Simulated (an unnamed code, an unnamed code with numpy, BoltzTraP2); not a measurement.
# Te2Mo: band edges, effective masses and transport, part 2 of 3

Aim: where do the bands of Te2Mo have their extrema, how heavy are electrons and holes, and what Seebeck coefficient follows?

unnamed code; DFT LDA, scalar-relativistic, plane waves, PAW.

So far. Step 4 (Band mesh and path): On this path the gap is indirect, 0.71 eV, with the valence top at Γ and the conduction bottom between K and Γ. The least direct gap is 1.02 eV. Step 7 (Curvature at the band edges): The refined gap is 0.693 eV, 74 meV under the value on the ground-state mesh, which misses an extremum. Spin–orbit coupling is left out, and with these heavy atoms it can move the edges and change the masses.

### 8. Transport from the interpolated bands

Boltzmann transport with one relaxation time: doping only moves the chemical potential, and τ drops out of the Seebeck and Hall coefficients.

This step: DFT LDA, scalar-relativistic, plane waves, PAW (unnamed code with numpy post-processing).

Numbers from this step:

- hole density-of-states mass at 300 K: 1.76 m_e, all valleys
- electron density-of-states mass at 300 K: 1.97 m_e, all valleys; rough where light
- gap used: 0.693 eV

Rigid bands, constant relaxation time; rows that the mesh does not resolve are left out; y agrees with x. Transport, by row, the first 40 of 48 rows:

```
T (K)  doping (cm^-3, + holes)  mu - E_VBM (eV)  S x (uV/K)  S z (uV/K)  sigma/tau x (1/(Ω m s))  sigma/tau z (1/(Ω m s))  kappa_e/tau x (W/(m K s))  kappa_e/tau z (W/(m K s))  S² sigma/tau x (W/(m K² s))  S² sigma/tau z (W/(m K² s))  R_H, B along z (cm³/C)  Lorenz number (1e-8 V²/K²)  conductivity mass (m_e)  minority/majority carriers  mean S with tau ~ 1/DOS (uV/K)
  300                 -1.00e21           0.8682       -64.7       -60.5                  4.16e19                  5.87e19                    3.01e14                    3.95e14                      1.74e11                      2.14e11                -0.00584                        2.34                    0.596                    1.50e-16                            -0.3
  300                 -3.00e20           0.7704      -107.2      -121.8                  1.45e19                  1.84e19                    9.26e13                    1.15e14                      1.66e11                      2.72e11                 -0.0188                        2.12                    0.536                    2.20e-14                           -75.4
  300                 -1.00e20            0.716      -182.4        -203                  5.04e18                  5.70e18                    2.87e13                    3.41e13                      1.68e11                      2.35e11                  -0.056                        1.93                    0.536                    5.50e-13                          -152.3
  300                 -3.00e19           0.6754      -279.4      -302.4                  1.53e18                  1.64e18                    8.24e12                    9.57e12                      1.20e11                      1.50e11                  -0.186                        1.85                    0.539                    8.80e-12                          -247.8
  300                 -1.00e19           0.6442      -372.1      -395.9                  5.13e17                  5.39e17                    2.71e12                    3.12e12                      7.10e10                      8.44e10                  -0.559                        1.82                    0.541                    8.80e-11                          -339.8
  300                 -3.00e18           0.6121      -475.2      -499.2                  1.54e17                  1.61e17                    8.09e11                    9.30e11                      3.48e10                      4.01e10                   -1.86                        1.81                    0.541                     1.00e-9                          -442.6
  300                 -1.00e18           0.5835      -569.7      -593.8                  5.14e16                  5.35e16                    2.69e11                    3.09e11                      1.67e10                      1.89e10                   -5.59                        1.81                    0.541                     9.20e-9                            -537
  300                 -1.00e17           0.5238        -768      -792.2                  5.14e15                  5.35e15                    2.69e10                    3.09e10                       3.03e9                       3.35e9                   -55.9                        1.81                    0.541                     9.30e-7                          -735.3
  300                  1.00e17           0.1647       763.1       752.4                  2.19e15                  1.15e15                    1.78e10                     7.67e9                       1.28e9                       6.51e8                    64.2                        2.61                     1.53                     9.30e-7                           681.1
  300                  1.00e18            0.105         565       554.2                  2.19e16                  1.15e16                    1.78e11                    7.67e10                       6.99e9                       3.53e9                    6.42                        2.61                     1.53                     9.20e-9                           482.7
  300                  3.00e18           0.0763         471       460.1                  6.56e16                  3.44e16                    5.36e11                    2.31e11                      1.45e10                       7.27e9                    2.14                        2.62                     1.53                     1.00e-9                           388.2
  300                  1.00e19           0.0441       369.7       358.2                  2.17e17                  1.14e17                    1.80e12                    7.74e11                      2.96e10                      1.46e10                   0.642                        2.66                     1.54                    8.70e-11                             285
  300                  3.00e19           0.0127       282.3       269.5                  6.37e17                  3.32e17                    5.49e12                    2.35e12                      5.07e10                      2.41e10                   0.214                        2.77                     1.58                    8.60e-12                           192.1
  300                  1.00e20          -0.0274       205.5         189                  1.97e18                  1.01e18                    1.86e13                    7.76e12                      8.31e10                      3.60e10                  0.0638                        3.03                     1.71                    5.50e-13                            99.1
  300                  3.00e20          -0.0728       172.7         147                  5.29e18                  2.61e18                    4.89e13                    1.88e13                      1.58e11                      5.64e10                  0.0205                        2.94                     1.92                    3.20e-14                              62
  300                  1.00e21          -0.1424       119.1        80.5                  2.13e19                  8.12e18                    1.25e14                    4.80e13                      3.03e11                      5.26e10                 0.00531                        1.96                     1.67                    6.40e-16                           107.9
  600                 -1.00e21           0.8414      -117.6      -116.7                  3.75e19                  5.08e19                    4.49e14                    5.98e14                      5.18e11                      6.91e11                -0.00614                        1.98                    0.672                     1.90e-8                           -41.3
  600                 -3.00e20           0.7372        -190      -197.8                  1.29e19                  1.68e19                    1.51e14                    1.87e14                      4.65e11                      6.59e11                 -0.0197                        1.92                    0.596                     4.70e-7                          -127.3
  600                 -1.00e20           0.6648      -273.9      -286.1                  4.48e18                  5.64e18                    5.07e13                    6.14e13                      3.36e11                      4.62e11                 -0.0584                        1.86                    0.579                     5.70e-6                          -216.6
  600                 -3.00e19           0.5966      -373.8      -387.8                  1.36e18                  1.69e18                    1.52e13                    1.82e13                      1.90e11                      2.54e11                  -0.194                        1.84                    0.575                     7.10e-5                          -318.3
  600                 -1.00e19           0.5381      -466.8      -481.7                  4.57e17                  5.62e17                    5.27e12                    6.14e12                      9.95e10                      1.30e11                   -0.58                        1.88                    0.573                     6.60e-4                            -412
  600                 -3.00e18           0.4756      -564.6      -582.9                  1.38e17                  1.70e17                    2.27e12                    2.13e12                      4.42e10                      5.77e10                   -1.91                        2.49                    0.572                      0.0073                          -511.9
  600                 -1.00e18           0.4214      -616.5      -659.7                  4.99e16                  6.02e16                    2.62e12                    1.51e12                      1.90e10                      2.62e10                   -5.11                        7.03                        -                       0.059                            -578
  600                 -1.00e17           0.3583        -375      -622.7                  1.89e16                  1.96e16                    5.69e12                    2.88e12                       2.66e9                       7.58e9                   -9.12                        41.4                        -                        0.68                            -449
  600                  1.00e17           0.3385      -140.3      -508.9                  1.64e16                  1.48e16                    6.48e12                    3.68e12                       3.24e8                       3.84e9                   -6.59                        58.2                        -                        0.68                            -277
  600                  1.00e18           0.2754       538.4       250.9                  2.54e16                  1.30e16                    4.40e12                    4.15e12                       7.36e9                       8.22e8                     3.1                        33.8                        -                       0.059                           384.3
  600                  3.00e18           0.2213       608.3       526.7                  6.49e16                  2.82e16                    2.47e12                    2.18e12                      2.40e10                       7.83e9                     1.8                         7.5                     1.62                      0.0073                           491.5
  600                  1.00e19           0.1589       528.9       488.3                  2.12e17                  8.95e16                    3.36e12                    1.65e12                      5.93e10                      2.14e10                   0.577                        2.72                     1.65                     6.60e-4                           419.5
  600                  3.00e19           0.1009       438.1       401.5                  6.34e17                  2.66e17                    8.69e12                    3.37e12                      1.22e11                      4.28e10                   0.193                        2.25                     1.65                     7.20e-5                           330.8
  600                  1.00e20           0.0345         340         304                  2.11e18                  8.67e17                    2.75e13                    1.03e13                      2.44e11                      8.02e10                  0.0574                        2.14                     1.66                     6.00e-6                           238.7
  600                  3.00e20           -0.033       255.7       221.2                  6.42e18                  2.50e18                    7.66e13                    2.88e13                      4.20e11                      1.22e11                  0.0187                        1.98                     1.65                     5.40e-7                           174.2
  600                  1.00e21          -0.1288       159.6       135.2                  2.35e19                  7.86e18                    2.46e14                    9.15e13                      5.99e11                      1.44e11                  0.0053                        1.77                     1.54                     2.50e-8                           122.8
  900                 -1.00e21           0.8025        -158        -161                  3.24e19                  4.36e19                    4.85e14                    6.71e14                      8.10e11                      1.13e12                -0.00653                        1.68                    0.779                     1.50e-5                           -80.8
  900                 -3.00e20           0.6806      -245.1        -251                  1.09e19                  1.44e19                    1.65e14                    2.16e14                      6.55e11                      9.08e11                 -0.0211                        1.67                      0.7                     2.40e-4                            -172
  900                 -1.00e20           0.5857      -332.1      -340.9                  3.78e18                  4.94e18                    6.36e13                    7.53e13                      4.17e11                      5.73e11                 -0.0625                         1.8                    0.678                      0.0025                          -262.2
  900                 -3.00e19           0.4907      -414.1      -436.1                  1.20e18                  1.54e18                    4.27e13                    3.14e13                      2.05e11                      2.92e11                  -0.195                         3.3                    0.664                       0.027                          -353.5
  900                 -1.00e19           0.4175      -398.2      -487.4                  5.14e17                  6.21e17                    6.67e13                    3.14e13                      8.15e10                      1.48e11                    -0.4                        11.1                        -                        0.18                          -381.5
  900                 -3.00e18           0.3726      -260.6      -469.7                  3.48e17                  3.71e17                    9.27e13                    4.28e13                      2.36e10                      8.19e10                  -0.433                        23.7                        -                        0.56                          -319.3
  900                 -1.00e18           0.3577      -182.1      -444.7                  3.21e17                  3.19e17                    9.98e13                    4.83e13                      1.06e10                      6.30e10                  -0.382                        28.7                        -                        0.82                            -273
  900                 -1.00e17           0.3509      -141.2      -428.7                  3.12e17                  2.98e17                    1.02e14                    5.09e13                       6.22e9                      5.49e10                  -0.347                        30.8                        -                        0.98                          -246.8
```

Mean of the diagonal. Table of Seebeck coefficient by p-type doping:

| p-type doping (cm^-3) | 300 K (μV/K) | 600 K (μV/K) | 900 K (μV/K) |
| --- | --- | --- | --- |
| 1.0e17 | 760 | -263 | -229 |
| 1.0e18 | 561 | 443 | -194 |
| 3.0e18 | 467 | 581 | -109 |
| 1.0e19 | 366 | 515 | 154 |
| 3.0e19 | 278 | 426 | 382 |
| 1.0e20 | 200 | 328 | 367 |
| 3.0e20 | 164 | 244 | 284 |
| 1.0e21 | 106 | 152 | 185 |

The density of states has structure finer than the step of the table below, so its rows give means over 0.1 eV, whole bins alone (the curve runs from -1.5 to 2.18 eV). Peaks (eV: height): -1.10: 10.1, -0.62: 8.27, 1.24: 9.54, 1.50: 16.1.

Density of states against energy, zero at the valence-band maximum; means over each step:

energy (eV), density of states (states/eV/cell) and a bar:
```
     -1.4        6.3 ################
     -1.3        6.0 ################
     -1.2        6.1 ################
     -1.1        8.0 #####################
     -1.0        4.9 #############
     -0.9        2.9 #######
     -0.8        5.4 ##############
     -0.7        6.8 ##################
     -0.6        7.8 ####################
     -0.5        6.1 ################
     -0.4        4.4 ###########
     -0.3        2.2 ######
     -0.2        1.8 #####
     -0.1        1.5 ####
      0.0        0.1 
      0.1        0.0 
      0.2        0.0 
      0.3        0.0 
      0.4        0.0 
      0.5        0.0 
      0.6        0.0 
      0.7        0.3 #
      0.8        0.9 ##
      0.9        2.1 ######
      1.0        3.9 ##########
      1.1        4.9 #############
      1.2        7.0 ##################
      1.3        6.9 ##################
      1.4        6.4 #################
      1.5       11.5 ##############################
      1.6        8.6 ######################
      1.7        7.8 ####################
      1.8        5.3 ##############
      1.9        4.2 ###########
      2.0        5.0 #############
      2.1        6.4 #################
```

The hot, lightly doped rows show conduction by both carriers. Its onset is set by the gap, which a semilocal level does not get right.

Settings: bands on 18×18×4 points, 762 star functions (5 a point), sums on 120×120×24; no shift of the gap.

The thermal density-of-states mass of electrons, 2.0 mₑ, differs from 1.7 mₑ from the curvature and the valley count: higher valleys or non-parabolic bands add states within kT.

Wall times in the study that this comes from, which may hold more runs than are used here (unnamed code, LDA, Te2Mo, 6 atoms, cutoff 420 eV), all on 4 threads of Arm Neoverse V2, shared host:

| run | k-mesh | dense mesh | runs | wall time |
| --- | --- | --- | --- | --- |
| SCF | 6×6×2 | – | 1 | 2 s |
| relaxation of atoms | 9×9×2 | – | 1 | 12 s |
| SCF, dense-mesh levels and bands, from a saved state | 9×9×2 | 18×18×4 | 1 | 14 s |
| SCF and states at listed k-points, from a saved state | 9×9×2 | – | 3 | 3.8 to 20 s each |

(Part 2 of 3 ends here.)

[Launcher and loader lines and one remark on files are left out of these logs.]

[Logs are printed without paths, hosts, clocks, repeated set-up lines and the standing remarks that a program may print on its own settings, such as how far it seeks lower states.]

[Hosts, paths, dates, database ids (printed as entryN), source tags and the programs' standing remarks are cut or masked in the printed files.]
